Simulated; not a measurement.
Computed results, one entry a study.

TlCl (Pm-3m): from the cell to its phonons. It takes space group Pm-3m (No. 221, cubic). Conventional cell: a = 3.694 Å, b = 3.694 Å, c = 3.694 Å, α = 90.00°, β = 90.00°, γ = 90.00°. Tl has 8 Cl at 3.20 Å nearest. Cl has 8 Tl at 3.20 Å nearest. Farther neighbours and most contacts between anions are not listed. The calculation used DFT LDA, scalar-relativistic, plane waves, PAW; PAW set soft_1, with cutoff 420 eV, 12×12×12 k-mesh, 4×4×4 q-mesh, fixed occupations, PAW set soft 1 in one of its runs. The space group (within 0.01 Å) is Pm-3m and the volume per atom is 25.2 Å³. The gap on the k-mesh is 1.58 eV. The highest optical mode at the zone centre (no LO-TO term) is 64.1 cm⁻¹. The top of the zone-centre spectrum with the field is 168 cm⁻¹, the lowest optical zone-centre mode is 64.1 cm⁻¹ and the mean high-frequency dielectric constant is 6.33. The mean static dielectric constant is 43.4 and the largest Born charge (third of the trace) is 2.17 e. The lowest mode on the q mesh (acoustic modes at Γ apart) is 12.9 cm⁻¹, the highest frequency on the path or at a solved wavevector is 177 cm⁻¹ and the zero-point energy per atom is 14.5 meV. The heat capacity at 300 K is 24.6 J/(mol atoms K). The vibrational entropy at 300 K is 54.5 J/(mol atoms K) and the Debye temperature (second moment) is 166 K. The imaginary modes on the 4×4×4 q mesh are none. It took 2 runs, 4.3 min in all on 4 threads of Arm Neoverse V2, shared host (the runs of this entry). The structure is a minimum as far as tested: no mode is imaginary at the 10 irreducible wavevectors of the 4×4×4 mesh, and the softest away from the acoustic zeros lies at 13 cm⁻¹. Without the field, the optical modes at Γ form one degenerate level at 64 cm⁻¹. The database entry behind the starting cell differs from later determinations by our own check (0.1 to 0.3 % short, probably kX units). Spin-orbit coupling is left out, which can matter for the heavy elements here. The PAW files were made for PBE and serve the other functionals too. With the macroscopic field of the longitudinal modes the top of the zone-centre spectrum lies at 168 cm⁻¹, against 64 cm⁻¹ without it. With the field response the log warns that the k mesh is coarse for the force constants too, so the frequencies may not be converged. These are harmonic frequencies at zero temperature: anharmonic shifts, linewidths and thermal expansion are left out.

```xyz
2
Lattice="3.6941 0.0000 0.0000 0.0000 3.6941 0.0000 0.0000 0.0000 3.6941" Properties=species:S:1:pos:R:3 pbc="T T T"
Tl    0.0000    0.0000    0.0000
Cl    1.8470    1.8470    1.8470
```

[Logs are printed without paths, hosts, clocks, repeated set-up lines and the standing remarks that a program may print on its own settings, such as how far it seeks lower states.]

[Hosts, paths, dates, database ids (printed as entryN), source tags and the programs' standing remarks are cut or masked in the printed files.]
